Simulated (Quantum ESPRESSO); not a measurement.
# Monolayer TlF: surface electronic structure, part 3 of 11

Aim: the bands that angle-resolved photoemission would see on monolayer TlF, and the vacuum level.

Quantum ESPRESSO 7.5; DFT, PBE, plane waves, ultrasoft GBRV pseudopotentials, scalar-relativistic (the session's first sound run).

So far, gap on the k-mesh (eV): step 2 (the crystal that the slab is cut from) 1.94; step 3 (relaxing the atoms) 2.71.

## 4. Self-consistent run

The self-consistent run comes first.

The input, scf.in:

```
&control
  calculation = 'scf'
  prefix = 'pes'
  outdir = './tmp'
  pseudo_dir = './pp'
  tprnfor = .true.
/
&system
  ibrav = 0
  nat = 2
  ntyp = 2
  ecutwfc = 40.0
  ecutrho = 200.0
  occupations = 'smearing'
  nbnd = 18
  smearing = 'fd'
  degauss = 0.00147
/
&electrons
  conv_thr = 2e-09
  mixing_beta = 0.3
  electron_maxstep = 120
  mixing_mode = 'local-TF'
/
ATOMIC_SPECIES
Tl 204.3800 tl_pbe_v1.2.uspp.F.UPF
F 18.9984 f_pbe_v1.4.uspp.F.UPF
CELL_PARAMETERS angstrom
 3.775825430 -0.000000000 0.000000000
 -0.222641550 3.769255500 0.000000000
 0.000000000 0.000000000 14.999998930
ATOMIC_POSITIONS crystal
Tl 0.500000000 0.500000000 0.500000050
F 0.000000000 0.000000000 0.500000050
K_POINTS automatic
8 8 1 0 0 0
```

Started as:

```bash
OMP_NUM_THREADS=1 mpirun -n 8 pw.x -nk 8 -in scf.in > scf.out
```

The log of the run:

```text
[banner, memory and clock lines left out]
Program PWSCF v.7.5 starts

          URL

     Message from routine setup:
     using ibrav=0 with symmetry is DISCOURAGED, use correct ibrav instead

     G-vector sticks info

     bravais-lattice index     =            0
     lattice parameter (alat)  =       7.1353  a.u.
     unit-cell volume          =    1440.6395 (a.u.)^3
     number of atoms/cell      =            2
     number of atomic types    =            2
     number of electrons       =        20.00
     number of Kohn-Sham states=           18
     kinetic-energy cutoff     =      40.0000  Ry
     charge density cutoff     =     200.0000  Ry
     scf convergence threshold =      2.0E-09
     mixing beta               =       0.3000
     number of iterations used =            8  local-TF  mixing
     Exchange-correlation=  SLA  PW   PBX  PBC
                           (   1   4   3   4   0   0   0)

     celldm(1)=   7.135276  celldm(2)=   0.000000  celldm(3)=   0.000000
     celldm(4)=   0.000000  celldm(5)=   0.000000  celldm(6)=   0.000000

     crystal axes: (cart. coord. in units of alat)
               a(1) = (   1.000000  -0.000000   0.000000 )
               a(2) = (  -0.058965   0.998260   0.000000 )
               a(3) = (   0.000000   0.000000   3.972641 )

     reciprocal axes: (cart. coord. in units 2 pi/alat)
               b(1) = (  1.000000  0.059068 -0.000000 )
               b(2) = (  0.000000  1.001743 -0.000000 )
               b(3) = ( -0.000000 -0.000000  0.251722 )

     PseudoPot. # 1 for Tl read from file:
     ./pp/tl_pbe_v1.2.uspp.F.UPF
     Pseudo is Ultrasoft + core correction, Zval = 13.0
     Generated by new atomic code, or converted to UPF format
     Using radial grid of  899 points,  6 beta functions with:
                l(1) =   0
                l(2) =   0
                l(3) =   1
                l(4) =   1
                l(5) =   2
                l(6) =   2
     Q(r) pseudized with  6 coefficients,  rinner =    1.100   1.100   1.100
                                                       1.100   1.100

     PseudoPot. # 2 for F  read from file:
     ./pp/f_pbe_v1.4.uspp.F.UPF
     Pseudo is Ultrasoft, Zval =  7.0
     Generated by new atomic code, or converted to UPF format
     Using radial grid of  799 points,  4 beta functions with:
                l(1) =   0
                l(2) =   0
                l(3) =   1
                l(4) =   1
     Q(r) pseudized with  8 coefficients,  rinner =    0.950   0.950   0.950

     atomic species   valence    mass     pseudopotential
     Tl               13.00   204.38000     Tl( 1.00)
     F                 7.00    18.99840     F ( 1.00)

      4 Sym. Ops., with inversion, found

   Cartesian axes

     site n.     atom                  positions (alat units)
         1        Tl     tau(   1) = (   0.4705175   0.4991300   1.9863207  )
         2        F      tau(   2) = (   0.0000000   0.0000000   1.9863207  )

     number of k points=    34  Fermi-Dirac smearing, width (Ry)=  0.0015
                       cart. coord. in units 2pi/alat
        k(    1) = (   0.0000000   0.0000000   0.0000000), wk =   0.0312500
        k(    2) = (   0.0000000   0.1252179   0.0000000), wk =   0.0625000
        k(    3) = (   0.0000000   0.2504358   0.0000000), wk =   0.0625000
        k(    4) = (   0.0000000   0.3756536   0.0000000), wk =   0.0625000
        k(    5) = (   0.0000000  -0.5008715   0.0000000), wk =   0.0312500
        k(    6) = (   0.1250000   0.0073835   0.0000000), wk =   0.0625000
        k(    7) = (   0.1250000   0.1326014   0.0000000), wk =   0.0625000
        k(    8) = (   0.1250000   0.2578192   0.0000000), wk =   0.0625000
        k(    9) = (   0.1250000   0.3830371   0.0000000), wk =   0.0625000
        k(   10) = (   0.1250000  -0.4934880   0.0000000), wk =   0.0625000
        k(   11) = (   0.1250000  -0.3682702   0.0000000), wk =   0.0625000
        k(   12) = (   0.1250000  -0.2430523   0.0000000), wk =   0.0625000
        k(   13) = (   0.1250000  -0.1178344   0.0000000), wk =   0.0625000
        k(   14) = (   0.2500000   0.0147669   0.0000000), wk =   0.0625000
        k(   15) = (   0.2500000   0.1399848   0.0000000), wk =   0.0625000
        k(   16) = (   0.2500000   0.2652027   0.0000000), wk =   0.0625000
[...]
k(   27) = (   0.3750000  -0.3535032   0.0000000), wk =   0.0625000
        k(   28) = (   0.3750000  -0.2282853   0.0000000), wk =   0.0625000
        k(   29) = (   0.3750000  -0.1030675   0.0000000), wk =   0.0625000
        k(   30) = (  -0.5000000  -0.0295339   0.0000000), wk =   0.0312500
        k(   31) = (  -0.5000000   0.0956840   0.0000000), wk =   0.0625000
        k(   32) = (  -0.5000000   0.2209019   0.0000000), wk =   0.0625000
        k(   33) = (  -0.5000000   0.3461197   0.0000000), wk =   0.0625000
        k(   34) = (  -0.5000000  -0.5304054   0.0000000), wk =   0.0312500

     Dense  grid:    68735 G-vectors     FFT dimensions: (  36,  36, 128)

     Smooth grid:    49269 G-vectors     FFT dimensions: (  30,  30, 120)

     Check: negative core charge=   -0.000005

     Initial potential from superposition of free atoms

     starting charge      19.9951, renormalised to      20.0000

     negative rho (up, down):  5.328E-02 0.000E+00
     Starting wfcs are   13 randomized atomic wfcs +    5 random wfcs

     per-process dynamical memory:    50.8 Mb

     Self-consistent Calculation

     iteration #  1     ecut=    40.00 Ry     beta= 0.30
     Davidson diagonalization with overlap
     ethr =  1.00E-02,  avg # of iterations =  8.9

     negative rho (up, down):  5.237E-02 0.000E+00

     total energy              =    -193.70922242 Ry
     estimated scf accuracy    <       0.37109724 Ry

     iteration #  2     ecut=    40.00 Ry     beta= 0.30
     Davidson diagonalization with overlap
     ethr =  1.86E-03,  avg # of iterations =  1.0

     negative rho (up, down):  5.164E-02 0.000E+00

     total energy              =    -193.63835225 Ry
     estimated scf accuracy    <       0.18564256 Ry

     iteration #  3     ecut=    40.00 Ry     beta= 0.30
     Davidson diagonalization with overlap
     ethr =  9.28E-04,  avg # of iterations =  2.2

     negative rho (up, down):  5.185E-02 0.000E+00

     total energy              =    -193.65825829 Ry
     estimated scf accuracy    <       0.02954256 Ry

     iteration #  4     ecut=    40.00 Ry     beta= 0.30
     Davidson diagonalization with overlap
     ethr =  1.48E-04,  avg # of iterations =  7.2

     negative rho (up, down):  5.164E-02 0.000E+00

[...]
negative rho (up, down):  5.302E-02 0.000E+00

     total energy              =    -193.65546976 Ry
     estimated scf accuracy    <       0.00000200 Ry

     iteration # 20     ecut=    40.00 Ry     beta= 0.30
     Davidson diagonalization with overlap
     ethr =  9.99E-09,  avg # of iterations =  1.0

     negative rho (up, down):  5.300E-02 0.000E+00

     total energy              =    -193.65546975 Ry
     estimated scf accuracy    <       0.00000122 Ry

     iteration # 21     ecut=    40.00 Ry     beta= 0.30
     Davidson diagonalization with overlap
     ethr =  6.09E-09,  avg # of iterations =  1.6

     negative rho (up, down):  5.296E-02 0.000E+00

     total energy              =    -193.65546989 Ry
     estimated scf accuracy    <       0.00000024 Ry

     iteration # 22     ecut=    40.00 Ry     beta= 0.30
     Davidson diagonalization with overlap
     ethr =  1.21E-09,  avg # of iterations =  2.0

     negative rho (up, down):  5.295E-02 0.000E+00

     total energy              =    -193.65546984 Ry
     estimated scf accuracy    <       0.00000019 Ry

     iteration # 23     ecut=    40.00 Ry     beta= 0.30
     Davidson diagonalization with overlap
     ethr =  9.47E-10,  avg # of iterations =  2.0

     negative rho (up, down):  5.295E-02 0.000E+00

     total energy              =    -193.65546989 Ry
     estimated scf accuracy    <          3.9E-09 Ry

     iteration # 24     ecut=    40.00 Ry     beta= 0.30
     Davidson diagonalization with overlap
     ethr =  1.97E-11,  avg # of iterations =  4.1

     negative rho (up, down):  5.295E-02 0.000E+00

     total energy              =    -193.65546989 Ry
     estimated scf accuracy    <          2.2E-09 Ry

     iteration # 25     ecut=    40.00 Ry     beta= 0.30
     Davidson diagonalization with overlap
     ethr =  1.11E-11,  avg # of iterations =  2.0

     negative rho (up, down):  5.295E-02 0.000E+00

     End of self-consistent calculation

          k = 0.0000 0.0000 0.0000 (  6151 PWs)   bands (ev):

   -23.4883 -12.4056 -12.3844 -12.3259 -12.2889 -12.0866  -6.8105  -5.3834
    -5.1357  -5.1113  -0.0262   1.5087   2.6806   2.7354   5.5711   5.8798
     5.9429   6.4887

          k = 0.0000 0.1252 0.0000 (  6160 PWs)   bands (ev):

   -23.4802 -12.4138 -12.3589 -12.3340 -12.2943 -12.1166  -7.0487  -5.1826
    -5.0661  -4.8687   0.0606   1.6694   2.8243   2.8775   4.7776   5.6736
     6.0745   6.2302

          k = 0.0000 0.2504 0.0000 (  6146 PWs)   bands (ev):

   -23.4606 -12.4410 -12.3615 -12.2983 -12.2917 -12.1869  -7.4063  -4.9688
    -4.9562  -4.0940   0.3035   2.0983   2.7287   3.2401   3.5737   5.7909
     5.9678   6.5896

          k = 0.0000 0.3757 0.0000 (  6156 PWs)   bands (ev):

   -23.4409 -12.4712 -12.3927 -12.2981 -12.2565 -12.2231  -7.6391  -4.8452
    -4.7771  -3.2197   0.6191   1.0997   3.0375   3.8235   4.2821   5.2823
     5.6496   5.7886

          k = 0.0000-0.5009 0.0000 (  6170 PWs)   bands (ev):

   -23.4327 -12.4845 -12.4061 -12.2976 -12.2833 -12.1963  -7.7152  -4.7989
    -4.6974  -2.7333   0.3729   0.7858   4.1019   4.1157   4.2443   5.1213
     5.3172   5.4988

          k = 0.1250 0.0074 0.0000 (  6160 PWs)   bands (ev):

   -23.4802 -12.4138 -12.3589 -12.3340 -12.2943 -12.1166  -7.0487  -5.1826
    -5.0661  -4.8687   0.0606   1.6694   2.8243   2.8775   4.7776   5.6736
     6.0745   6.2302

          k = 0.1250 0.1326 0.0000 (  6158 PWs)   bands (ev):

   -23.4704 -12.4107 -12.3441 -12.3371 -12.3051 -12.1573  -7.2304  -5.2059
    -5.0164  -4.4014   0.1547   1.8480   2.9849   3.0325   4.6237   4.9562
     5.7911   6.3972

          k = 0.1250 0.2578 0.0000 (  6161 PWs)   bands (ev):

   -23.4526 -12.4294 -12.3601 -12.3127 -12.2833 -12.2095  -7.4274  -5.1780
    -4.9173  -3.6782   0.4186   2.2592   2.8179   3.4221   3.7115   4.8378
     5.9293   6.8734

          k = 0.1250 0.3830 0.0000 (  6159 PWs)   bands (ev):

[...]
5.3915   5.7503

          k = 0.1250-0.4935 0.0000 (  6145 PWs)   bands (ev):

[...]
5.2799   5.5525

          k = 0.1250-0.3683 0.0000 (  6137 PWs)   bands (ev):

[...]
5.4554   5.9662

          k = 0.1250-0.2431 0.0000 (  6137 PWs)   bands (ev):

[...]
5.9412   6.7693

          k = 0.1250-0.1178 0.0000 (  6135 PWs)   bands (ev):

[...]
5.7806   6.3145

          k = 0.2500 0.0148 0.0000 (  6146 PWs)   bands (ev):

[...]
5.9678   6.5896

          k = 0.2500 0.1400 0.0000 (  6161 PWs)   bands (ev):

[...]
5.9293   6.8733

          k = 0.2500 0.2652 0.0000 (  6176 PWs)   bands (ev):

[...]
k = 0.2500 0.3904 0.0000 (  6175 PWs)   bands (ev):

[...]
k = 0.2500-0.4861 0.0000 (  6170 PWs)   bands (ev):

[...]
k = 0.2500-0.3609 0.0000 (  6151 PWs)   bands (ev):

[...]
k = 0.2500-0.2357 0.0000 (  6154 PWs)   bands (ev):

[...]
k = 0.2500-0.1105 0.0000 (  6137 PWs)   bands (ev):

[...]
k = 0.3750 0.0222 0.0000 (  6156 PWs)   bands (ev):

[...]
k = 0.3750 0.1474 0.0000 (  6159 PWs)   bands (ev):

[...]
k = 0.3750 0.2726 0.0000 (  6175 PWs)   bands (ev):

[...]
k = 0.3750 0.3978 0.0000 (  6186 PWs)   bands (ev):

[...]
k = 0.3750-0.4787 0.0000 (  6167 PWs)   bands (ev):

[...]
k = 0.3750-0.3535 0.0000 (  6146 PWs)   bands (ev):

[...]
6.5714   6.5759

          k = 0.3750-0.2283 0.0000 (  6151 PWs)   bands (ev):

[...]
5.9057   6.5261

          k = 0.3750-0.1031 0.0000 (  6137 PWs)   bands (ev):

[...]
5.4554   5.9662

          k =-0.5000-0.0295 0.0000 (  6170 PWs)   bands (ev):

[...]
5.3172   5.4988

          k =-0.5000 0.0957 0.0000 (  6145 PWs)   bands (ev):

   -23.4332 -12.4563 -12.4033 -12.3083 -12.2539 -12.1813  -7.5856  -4.9125
    -4.7987  -2.9467   0.6978   0.9418   4.2041   4.2451   4.4148   4.8850
     5.2799   5.5525

          k =-0.5000 0.2209 0.0000 (  6170 PWs)   bands (ev):

   -23.4344 -12.4000 -12.3983 -12.3327 -12.1808 -12.1345  -7.1922  -5.3709
    -4.7982  -3.5596   1.3740   1.4495   3.6522   4.6697   4.7120   5.0495
     5.7345   5.9471

          k =-0.5000 0.3461 0.0000 (  6167 PWs)   bands (ev):

   -23.4356 -12.3990 -12.3600 -12.3511 -12.1031 -12.0720  -6.5482  -5.7712
    -4.7977  -4.4523   1.9389   2.1678   3.0336   5.3286   5.4238   5.9018
     6.2381   6.5797

          k =-0.5000-0.5304 0.0000 (  6172 PWs)   bands (ev):

   -23.4361 -12.4028 -12.3554 -12.3473 -12.0696 -12.0422  -5.9931  -5.8820
    -5.1620  -4.7975   2.2495   2.3382   3.0060   5.6975   6.2594   6.2867
     6.5617   6.8682

     the Fermi energy is    -2.2953 ev

!    total energy              =    -193.65546989 Ry
     estimated scf accuracy    <          4.2E-10 Ry
     smearing contrib. (-TS)   =      -0.00000000 Ry
     internal energy E=F+TS    =    -193.65546989 Ry

     The total energy is F=E-TS. E is the sum of the following terms:
     one-electron contribution =    -408.96335036 Ry
     hartree contribution      =     213.53436678 Ry
     xc contribution           =     -71.41557723 Ry
     ewald contribution        =      73.18909091 Ry

     convergence has been achieved in  25 iterations

     negative rho (up, down):  5.295E-02 0.000E+00

     Forces acting on atoms (cartesian axes, Ry/au):

     atom    1 type  1   force =     0.00000000    0.00000000    0.00000000
     atom    2 type  2   force =     0.00000000    0.00000000    0.00000000

     Total force =     0.000000     Total SCF correction =     0.000000

     XML data file, charge density, pseudopotentials, collected wavefunctions

                                        0.00s GPU  (     444 calls)
```

It took 47 s on 8 MPI ranks of Arm Neoverse N1, shared host.

Numbers from this step:

| Quantity | Value |
| --- | --- |
| free energy | -2634.8169 eV |
| Fermi energy | -2.295 eV |

## 5. Planar potential and vacuum level

pp.x writes the bare plus Hartree potential and average.x takes its planar mean, whose flat part in the vacuum is the vacuum level.

The input, pp.in:

```
&inputpp
  prefix = 'pes'
  outdir = './tmp'
  filplot = 'v.dat'
  plot_num = 11
/
```

The input, average.in:

```
1
v.dat
1.0
400
3
3.779
```

Started as:

```bash
OMP_NUM_THREADS=1 pp.x -in pp.in > pp.out
OMP_NUM_THREADS=1 average.x < average.in > average.out
```

The log of the run:

```text
[banner, memory and clock lines left out]
Program POST-PROC v.7.5 starts

          URL

     ./tmp/pes.save/

     IMPORTANT: XC functional enforced from input :
     Exchange-correlation= PBE
                           (   1   4   3   4   0   0   0)
     Any further DFT definition will be discarded
     Please, verify this is what you really want

     G-vector sticks info

     Check: negative core charge=   -0.000005

     negative rho (up, down):  5.295E-02 0.000E+00

     Calling punch_plot, plot_num =  11
     Writing data to file  v.dat
     Message from routine chdens:
     namelist plot not found or invalid, exiting
```

Wall time 2.2 s (1 MPI rank).

This step gave:

- ionisation potential, upper face: 4.871 eV
- upper vacuum level less the lowest empty level (Kohn–Sham affinity): 2.164 eV
- ionisation potential, lower face: 4.871 eV

From the valence-band maximum. Table of planar mean, electrostatic potential by z:

| z (Å) | planar mean, electrostatic potential (eV) |
| --- | --- |
| 0.0 | 4.87 |
| 0.5 | 4.87 |
| 1.0 | 4.87 |
| 1.5 | 4.87 |
| 2.0 | 4.87 |
| 2.5 | 4.87 |
| 3.0 | 4.87 |
| 3.5 | 4.87 |
| 4.0 | 4.87 |
| 4.5 | 4.87 |
| 5.0 | 4.85 |
| 5.5 | 4.77 |
| 6.0 | 4.42 |
| 6.5 | 2.64 |
| 7.0 | -4.45 |
| 7.5 | -11.7 |
| 8.0 | -4.45 |
| 8.5 | 2.64 |
| 9.0 | 4.42 |
| 9.5 | 4.77 |
| 10.0 | 4.85 |
| 10.5 | 4.87 |
| 11.0 | 4.87 |
| 11.5 | 4.87 |
| 12.0 | 4.87 |
| 12.5 | 4.87 |
| 13.0 | 4.87 |
| 13.5 | 4.87 |
| 14.0 | 4.87 |
| 14.5 | 4.87 |

(Part 3 of 11 ends here.)

[Logs are printed without paths, hosts, clocks, repeated set-up lines and the standing remarks that a program may print on its own settings, such as how far it seeks lower states.]

[Hosts, paths, dates, database ids (printed as entryN), source tags and the programs' standing remarks are cut or masked in the printed files.]

[Maps of the electrostatic potential energy from the unnamed code leave out the sawtooth potential of an applied field or a dipole correction, so their vacuum need not be flat; work functions include it.]
